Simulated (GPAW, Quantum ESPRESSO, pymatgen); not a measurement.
# How much do settings move the PBEsol cell of VPt3?, part 2 of 2

A determination of VPt3 (Metallurgical Transactions 4 455 1973; from the Crystallography Open Database) has the symmetry Pm-3m by its coordinates and, in the standard setting, a = 3.8790 Å; the temperature isn't stated. Of 1 other database entry left by a screen for date, conditions and known doubts (one for each paper, copies merged, outliers from papers on other subjects dropped), 1 agrees within 0.3 % on the edges; its volume differs by -0.7 %. The database also has entries of this formula in I4/mmm, which weren't examined. The calculations give a static lattice, without the thermal and zero-point expansion that the measured cell holds, so a cell somewhat smaller than measured can be the better one. Before PBEsol is judged against this, how far do numerical settings move its result?

Plane-wave DFT relaxations.

So far. Step 4 (PBEsol, k-mesh 7×7×7): PBEsol, k-mesh 7×7×7: volume error -1.2 %, against -1.2 % for PBEsol; the edges move by 0.01 % at most. Step 5 (PBEsol, cutoff 408 eV): PBEsol, cutoff 408 eV: volume error -2.5 %, against -1.2 % for PBEsol; the edges move by 0.44 % at most.

### 6. PBEsol, k-mesh 12×12×12

Level of this step: DFT, PBEsol, plane waves, GBRV 1.5 ultrasoft potentials, scalar-relativistic, ferromagnetic start, cell and ions relaxed at zero pressure, no thermal or zero-point expansion (Quantum ESPRESSO).

This run takes the base input with another k-mesh, to see whether the cell has converged in Brillouin-zone sampling.

Contents of pw.in:

```
&control
  calculation = 'vc-relax'
  pseudo_dir = './'
  outdir = './tmp'
  disk_io = 'none'
  tstress = .true.
  tprnfor = .true.
  forc_conv_thr = 3.89e-04
  etot_conv_thr = 1.0e-4
  nstep = 60
/
&system
  ibrav = 0
  nat = 4
  ntyp = 2
  ecutwfc = 40
  ecutrho = 240
  occupations = 'smearing'
  smearing = 'fd'
  degauss = 0.00367
  nspin = 2
  starting_magnetization(1) = 0.40
/
&electrons
  conv_thr = 2.0e-08
  mixing_beta = 0.4
  electron_maxstep = 120
/
&ions
/
&cell
  press_conv_thr = 0.15
/
ATOMIC_SPECIES
  V 50.941 v_pbesol_v1.4.uspp.F.UPF
  Pt 195.084 pt_pbesol_v1.4.uspp.F.UPF
CELL_PARAMETERS angstrom
  3.87900000 0.00000000 0.00000000
  0.00000000 3.87900000 0.00000000
  0.00000000 0.00000000 3.87900000
ATOMIC_POSITIONS crystal
  V 0.00000000 0.00000000 0.00000000
  Pt 0.00000000 0.50000000 0.50000000
  Pt 0.50000000 0.00000000 0.50000000
  Pt 0.50000000 0.50000000 0.00000000
K_POINTS automatic
  12 12 12 0 0 0
```

On the command line:

```
$ OMP_NUM_THREADS=1 mpirun -n 4 pw.x -nk 4 -in pw.in > pw.x.log
```

What it wrote:

```text
[banner, memory and clock lines left out]
Program PWSCF v.7.5 starts

          URL

     Message from routine setup:
     using ibrav=0 with symmetry is DISCOURAGED, use correct ibrav instead

     G-vector sticks info

     bravais-lattice index     =            0
     lattice parameter (alat)  =       7.3302  a.u.
     unit-cell volume          =     393.8728 (a.u.)^3
     number of atoms/cell      =            4
[...]
Computing stress (Cartesian axis) and pressure

     negative rho (up, down):  2.483E-01 2.503E-01
          total   stress  (Ry/bohr**3)                   (kbar)     P=        0.01
[...]
0.00000000   0.00000005   0.00000000            0.00        0.01        0.00
   0.00000000   0.00000000   0.00000005            0.00        0.00        0.01

     Message from routine punch:
     Nothing written, as per user request (disk_io='none')

     [... timings left out ...]
[key lines of the parts left out:]
!    total energy              =    -776.77382700 Ry
total magnetization       =     1.29 Bohr mag/cell
the Fermi energy is    22.0261 ev
convergence has been achieved in  18 iterations
```

It took 4.1 min on 4 MPI ranks of Arm Neoverse V1, shared host; peak memory 0.54 GiB.

Conventional cell: a = 3.8639 Å (-0.39 %); volume 14.421 Å³ an atom; total moment 1.29 μB a primitive cell.

PBEsol, k-mesh 12×12×12: volume error -1.2 %, against -1.2 % for PBEsol; the edges move by 0.00 % at most.

### 7. PBEsol (QE, PseudoDojo)

Quantum ESPRESSO runs PBEsol again with another set of potentials, PseudoDojo 0.4.1 norm-conserving, and a cutoff of 1143 eV that wasn't tested.

Changes to pw.in since step 6:

```diff
@@ -15,4 +15,4 @@
   ntyp = 2
-  ecutwfc = 40
-  ecutrho = 240
+  ecutwfc = 84
+  ecutrho = 336
   occupations = 'smearing'
@@ -34,4 +34,4 @@
 ATOMIC_SPECIES
-  V 50.941 v_pbesol_v1.4.uspp.F.UPF
-  Pt 195.084 pt_pbesol_v1.4.uspp.F.UPF
+  V 50.941 V.upf
+  Pt 195.084 Pt.upf
 CELL_PARAMETERS angstrom
@@ -46,2 +46,2 @@
 K_POINTS automatic
-  12 12 12 0 0 0
+  9 9 9 0 0 0
```

What it wrote:

```text
[banner, memory and clock lines left out]
Program PWSCF v.7.5 starts

          URL

     Message from routine setup:
     using ibrav=0 with symmetry is DISCOURAGED, use correct ibrav instead

     G-vector sticks info

     bravais-lattice index     =            0
     lattice parameter (alat)  =       7.3302  a.u.
     unit-cell volume          =     393.8728 (a.u.)^3
     number of atoms/cell      =            4
[...]
Computing stress (Cartesian axis) and pressure

          total   stress  (Ry/bohr**3)                   (kbar)     P=       -0.00
[...]
0.00000000  -0.00000001   0.00000000            0.00       -0.00        0.00
   0.00000000   0.00000000  -0.00000001            0.00        0.00       -0.00

     Message from routine punch:
     Nothing written, as per user request (disk_io='none')

     [... timings left out ...]
[key lines of the parts left out:]
!    total energy              =    -930.92142624 Ry
total magnetization       =     1.27 Bohr mag/cell
the Fermi energy is    22.7017 ev
convergence has been achieved in  16 iterations
```

It took 6.4 min on 4 MPI ranks; peak memory 0.64 GiB; 25 min of CPU time.

Conventional cell: a = 3.8685 Å (-0.27 %); volume 14.474 Å³ an atom; total moment 1.27 μB a primitive cell.

PBEsol (QE, PseudoDojo): volume error -0.8 %, against -1.2 % for PBEsol; the edges move by 0.12 % at most.

### 8. Side by side

```
                    run  Δa (%)  ΔV (%)  wall time
                 PBEsol   -0.39    -1.2    1.9 min
  PBEsol, cutoff 735 eV   -0.31    -0.9    3.2 min
   PBEsol, k-mesh 7×7×7   -0.39    -1.2       70 s
PBEsol, k-mesh 12×12×12   -0.39    -1.2    4.1 min
PBEsol (QE, PseudoDojo)   -0.27    -0.8    6.4 min
```

Quantum ESPRESSO times are on 4 MPI ranks of Arm Neoverse V1, shared host.

### 9. Results

```json
{"measured volume": "14.591 Å³ an atom", "PBEsol, base settings": "14.420 Å³ an atom (-1.2 %)", "range over the runs of the table": "-1.2 to -0.8 %"}
```

**Reading.** Among the runs of the table, settings and potentials move the PBEsol volume by 0.4 points at most (PBEsol (QE, PseudoDojo)) and single edges by 0.12 %, against a volume error of -1.2 % in the base run. A denser mesh and a higher cutoff move no edge by more than 0.09 %. With other potentials the volume differs by +0.4 points (PBEsol (QE, PseudoDojo)); their own cutoffs and meshes weren't tested, so this compares set-ups and not programs. Thermal and zero-point motion add to the measured volume, from a few tenths of a percent in stiff or open networks to a few percent in soft salts, soft metals and crystals of the lightest elements. A static lattice lacks it, so the fair target lies below the measured volume, by an amount that wasn't calculated. The other entries differ from the reference by up to 0.7 % in volume. All magnetic runs start ferromagnetic and no other order was tried. Where the real compound is an antiferromagnet or a paramagnet, as most 3d oxides, halides and chalcogenides are, the errors mix the functional with the wrong order and are no fair test of it. No run shown here has spin-orbit coupling, which can matter for elements this heavy. The series held 10 more runs that this account leaves out, of which 2 used unsound settings on purpose. Their results may lie outside the ranges given here.

[Logs are printed without paths, hosts, clocks, repeated set-up lines and the standing remarks that a program may print on its own settings, such as how far it seeks lower states.]

[Hosts, paths, dates, database ids (printed as entryN), source tags and the programs' standing remarks are cut or masked in the printed files.]

[Quantum ESPRESSO's closing line is left out.]
